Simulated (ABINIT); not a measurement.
## A GW chain in ABINIT: PbSe (Clausthalite)

Aim: the G0W0 gap of PbSe (Clausthalite) on PBE, step by step.

Calculated with ABINIT 10.8.3; PBE and many-body steps on it, plane waves.

## 1. Starting point

Symmetry: Fm-3m, No. 225, cubic system. The conventional cell has a = 6.121 Å, b = 6.121 Å, c = 6.121 Å, α = 90.00°, β = 90.00°, γ = 90.00°. Nearest to Pb lie 6 Se at 3.06 Å. Se has 6 Pb at 3.06 Å nearest. Farther neighbours and most contacts between anions are not listed.

The cell and positions come from the Crystallography Open Database and are kept as given unless a step says otherwise. Spin-orbit coupling is left out unless a step names it.

## 2. Ground state

This step: ABINIT 10.8.3; DFT, PBE, plane waves, norm-conserving pseudopotentials.

The ground-state density comes first.

run.abi

```
acell 3*1.0 Angstrom
rprim 
  -0.000000000000 3.060650000000 3.060650000000
  3.060650000000 0.000000000000 3.060650000000
  3.060650000000 3.060650000000 -0.000000000000
ntypat 2
znucl 82 34
natom 2
typat 1 2
xred 
  0.000000000000 0.000000000000 0.000000000000
  0.500000000000 0.500000000000 0.500000000000
pp_dirpath "pseudos"
pseudos "Pb.upf, Se.upf"
ecut 48
ngkpt 6 6 6
nshiftk 1
shiftk 0 0 0
kptopt 1
chksymbreak 0
nband 28
occopt 1
tolvrs 1e-10
nstep 60
prtwf 0
optforces 0
optstress 0
indata_prefix "in"
outdata_prefix "out"
tmpdata_prefix "tmp"
```

The run is started by

```console
OMP_NUM_THREADS=1 mpirun -n 8 abinit run.abi > log
```

Numbers of over 12 decimals in the logs are rounded to 6 here.

Output:

```text
.Version 10.8.3 of ABINIT. v10.8.2 released Aug 2026.

 Symmetries : space group Fm -3 m (#225); Bravais cF (face-center cubic)
================================================================================
 Values of the parameters that define the memory need of the present run
     intxc =       0    ionmov =       0      iscf =       7    lmnmax =       7
     lnmax =       7     mgfft =      54  mpssoang =       4    mqgrid =    3001
     natom =       2  nloc_mem =       1    nspden =       1   nspinor =       1
    nsppol =       1      nsym =      48    n1xccc =    2501    ntypat =       2
    occopt =       1   xclevel =       2
-    mband =          28        mffmem =           1         mkmem =           2
       mpw =        6168          nfft =      157464          nkpt =          16
================================================================================
  Rough estimation (10% accuracy) of disk space for files :
================================================================================

--------------------------------------------------------------------------------
------------- Echo of variables that govern the present computation ------------
--------------------------------------------------------------------------------
 -outvars: echo values of preprocessed input variables --------
            acell      1.8897261259E+00  1.8897261259E+00  1.8897261259E+00 Bohr

      chksymbreak           0
             ecut      4.80000000E+01 Hartree
-          fftalg         312

              ixc     -101130
              kpt      0.00000000E+00  0.00000000E+00  0.00000000E+00
                       1.66666667E-01  0.00000000E+00  0.00000000E+00
                       3.33333333E-01  0.00000000E+00  0.00000000E+00
                       5.00000000E-01  0.00000000E+00  0.00000000E+00
                       1.66666667E-01  1.66666667E-01  0.00000000E+00
                       3.33333333E-01  1.66666667E-01  0.00000000E+00
                       5.00000000E-01  1.66666667E-01  0.00000000E+00
                      -3.33333333E-01  1.66666667E-01  0.00000000E+00
                      -1.66666667E-01  1.66666667E-01  0.00000000E+00
   [... 5 further rows ...]
                      -3.33333333E-01  3.33333333E-01  1.66666667E-01
                      -3.33333333E-01  5.00000000E-01  1.66666667E-01
         kptrlatt        6    0    0      0    6    0      0    0    6
          kptrlen      4.90770878E+01
P           mkmem           2
            natom           2
            nband          28
            ngfft          54      54      54
             nkpt          16
            nstep          60
             nsym          48
           ntypat           2
              occ      2.000000  2.000000  2.000000  2.000000  2.000000  2.000000
                       2.000000  2.000000  2.000000  2.000000  2.000000  2.000000
                       2.000000  2.000000  2.000000  2.000000  2.000000  2.000000
                       2.000000  2.000000  2.000000  2.000000  2.000000  0.000000
                       0.000000  0.000000  0.000000  0.000000
        optforces           0
        optstress           0
            prtwf           0
            rprim     -0.0000000000E+00  3.0606500000E+00  3.0606500000E+00
[...]
spgroup         225

           tolvrs      1.00000000E-10

             xred      0.0000000000E+00  0.0000000000E+00  0.0000000000E+00
[...]
znucl       82.00000   34.00000

================================================================================

 chkinp: Checking input parameters for consistency.

================================================================================
== DATASET  1 ==================================================================
-   mpi_nproc: 8, omp_nthreads: 1 (-1 if OMP is not activated)

--- !DatasetInfo
iteration_state: {dtset: 1, }
dimensions: {natom: 2, nkpt: 16, mband: 28, nsppol: 1, nspinor: 1, nspden: 1, mpw: 6168, }
cutoff_energies: {ecut:  48.0, pawecutdg:  -1.0, }
electrons: {nelect:   4.60000000E+01, charge:   0.00000000E+00, occopt:   1.00000000E+00, tsmear:   1.00000000E-02, }

 Real(R)+Recip(G) space primitive vectors, cartesian coordinates (Bohr,Bohr^-1):
 R(1)=  0.0000000  5.7837903  5.7837903  G(1)= -0.0864485  0.0864485  0.0864485
 R(2)=  5.7837903  0.0000000  5.7837903  G(2)=  0.0864485 -0.0864485  0.0864485
 R(3)=  5.7837903  5.7837903  0.0000000  G(3)=  0.0864485  0.0864485 -0.0864485
 Unit cell volume ucvol=  3.8696136E+02 bohr^3
 Angles (23,13,12)=  6.00000000E+01  6.00000000E+01  6.00000000E+01 degrees

 getcut: wavevector=  0.0000  0.0000  0.0000  ngfft=  54  54  54
         ecut(hartree)=     48.000   => boxcut(ratio)=   2.11753

--- Pseudopotential description ------------------------------------------------
- Pb Generated using ONCVPSP code by D. R. Hamann
- 82.00000  22.00000  220131                  znucl, zion, pspdat
12 -101130 3 -1 1692                          pspcod,pspxc,lmax,lloc,mmax
     nproj     2     2     2     1
  pspatm : epsatm=   27.21822286
         --- l  ekb(1:nproj) -->
[...]
3    9.337611
 pspatm: atomic psp has been read  and splines computed

- Se Generated using ONCVPSP code by D. R. Hamann
- 34.00000  24.00000  171031                  znucl, zion, pspdat
12 -101130 2 -1 1214                          pspcod,pspxc,lmax,lloc,mmax
     nproj     2     2     2     0
  pspatm : epsatm=   25.39064422
         --- l  ekb(1:nproj) -->
[...]
2  -10.025082   -4.447563
 pspatm: atomic psp has been read  and splines computed

   2.42000789E+03                                ecore*ucvol(ha*bohr**3)
--------------------------------------------------------------------------------

_setup2: Arith. and geom. avg. npw (full set) are    6146.134    6146.124

================================================================================

--- !BeginCycle
iteration_state: {dtset: 1, }
solver: {iscf: 7, nstep: 60, nline: 4, wfoptalg: 0, }
tolerances: {tolvrs: 1.00E-10, }

     iter   Etot(hartree)      deltaE(h)  residm     vres2
 ETOT  1  -546.55587148277    -5.466E+02 1.503E+00 5.392E+01
 ETOT  2  -548.08399508039    -1.528E+00 1.705E-02 7.072E+01
 ETOT  3  -548.08924486702    -5.250E-03 1.298E-03 1.538E+01
 ETOT  4  -548.09071455146    -1.470E-03 1.910E-03 1.997E-01
 ETOT  5  -548.09073163564    -1.708E-05 5.765E-04 5.245E-02
 ETOT  6  -548.09073615383    -4.518E-06 7.468E-04 8.373E-04
 ETOT  7  -548.09073619814    -4.431E-08 1.399E-04 8.359E-04
 ETOT  8  -548.09073626263    -6.448E-08 1.719E-04 3.802E-06
 ETOT  9  -548.09073626279    -1.627E-10 2.854E-05 3.914E-07
 ETOT 10  -548.09073626283    -3.752E-11 3.544E-05 4.950E-10
 ETOT 11  -548.09073626283    -6.821E-12 7.017E-06 2.664E-12

 At SCF step   11       vres2   =  2.66E-12 < tolvrs=  1.00E-10 =>converged.

--- !ResultsGS
iteration_state: {dtset: 1, }
comment   : Summary of ground state results
lattice_vectors:
- [ -0.0000000,   5.7837903,   5.7837903, ]
- [  5.7837903,   0.0000000,   5.7837903, ]
- [  5.7837903,   5.7837903,  -0.0000000, ]
lattice_lengths: [   8.17951,    8.17951,    8.17951, ]
lattice_angles: [ 60.000,  60.000,  60.000, ] # degrees, (23, 13, 12)
lattice_volume:   3.8696136E+02
convergence: {deltae: -6.821E-12, res2:  2.664E-12, residm:  7.017E-06, diffor:  0.000E+00, }
etotal    :  -5.48090736E+02
entropy   :   0.00000000E+00
fermie    :   2.64444545E-01
cartesian_stress_tensor: null
pressure_GPa: null
xred      :
- [  0.0000E+00,   0.0000E+00,   0.0000E+00, Pb]
- [  5.0000E-01,   5.0000E-01,   5.0000E-01, Se]
cartesian_forces: null
force_length_stats: {min: null, max: null, mean: null, }

 Integrated electronic density in atomic spheres:
 ------------------------------------------------
 Atom  Sphere_radius  Integrated_density
    1        2.00000         18.00104528
    2        2.00000         21.20587967
================================================================================

 ----iterations are completed or convergence reached----

 Mean square residual over all n,k,spin=   34.500E-09; max=  70.171E-07
 reduced coordinates (array xred) for    2 atoms
       0.000000000000      0.000000000000      0.000000000000
       0.500000000000      0.500000000000      0.500000000000
 rms dE/dt=  0.0000E+00; max dE/dt=  0.0000E+00; dE/dt below (all hartree)
    1       0.000000000000      0.000000000000      0.000000000000
    2       0.000000000000      0.000000000000      0.000000000000

 cartesian coordinates (angstrom) at end:
    1      0.000000     0.000000     0.000000
    2      3.060650     3.060650     3.060650
 length scales=  1.889726125908  1.889726125908  1.889726125908 bohr
              =  1.000000000000  1.000000000000  1.000000000000 angstroms
 prteigrs : about to open file out_EIG
 Fermi (or HOMO) energy (hartree) =   0.26444   Average Vxc (hartree)=  -0.36978
 Eigenvalues (hartree) for nkpt=  16  k points:
 kpt#   1, nband= 28, wtk=  0.00463, kpt=  0.0000  0.0000  0.0000 (reduced coord)
  -7.36544   -5.14101   -5.14101   -5.14101   -4.87105   -2.72812   -2.72812   -2.72812
  -1.47209   -1.47209   -1.47203   -1.47203   -1.47203   -0.35442   -0.35442   -0.35442
  -0.35427   -0.35427   -0.23520    0.03262    0.19547    0.19547    0.19547    0.43771
   0.43771    0.43771    0.50446    0.50446
 prteigrs : prtvol=0 or 1, do not print more k-points.

--- !EnergyTerms
iteration_state     : {dtset: 1, }
comment             : Components of total free energy in Hartree
kinetic             :  2.05112349404853E+02
hartree             :  1.99528776955086E+02
xc                  : -6.28459960879724E+01
Ewald energy        : -2.59808509956887E+02
psp_core            :  6.25387472231196E+00
local_psp           : -5.63562873130953E+02
non_local_psp       : -7.27683581692739E+01
total_energy        : -5.48090736262835E+02
total_energy_eV     : -1.49143087222921E+04
band_energy         : -8.93411299021776E+01

== END DATASET(S) ==============================================================
================================================================================

 -outvars: echo values of variables after computation  --------
           etotal     -5.4809073626E+02
            nband          28
             nkpt          16
          spgroup         225
 [... the other variables as echoed above ...]

 Calculation completed.
```

Run time: 19 s. Hardware: 8 MPI ranks of Intel Xeon Platinum 8488C (Sapphire Rapids), shared host; peak memory 0.84 GiB; 2.5 min of CPU time.

This step gave:

* total energy: -14914.3087 eV
* gap: 0.2961 eV
* k of the valence top: 0.5, 0, 0
* k of the conduction bottom: 0.5, 0, 0
* least direct gap: 0.2961 eV

The gap is direct, at (0.500, 0.000, 0.000).

(Continued in part 2 of 3.)

[Paths, hosts, dates, memory and timing lines, banners, echoed tables and standing remarks are left out of the program output.]

[Logs are printed without paths, hosts, clocks, repeated set-up lines and the standing remarks that a program may print on its own settings, such as how far it seeks lower states.]

[Runs of the session that timed out or met a known fault of the program may be left out.]

[Hosts, paths, dates, database ids (printed as entryN), source tags and the programs' standing remarks are cut or masked in the printed files.]

[G0W0 gaps are taken among the corrected bands and points alone; a level outside them can change the order at an edge.]

[Where the unnamed code stands beside ABINIT at settings called matched, ABINIT's density can come from a denser mesh and the files from another edition; pairs whose starting gaps differed by over 0.03 eV were left out, so agreement reads better than it is.]
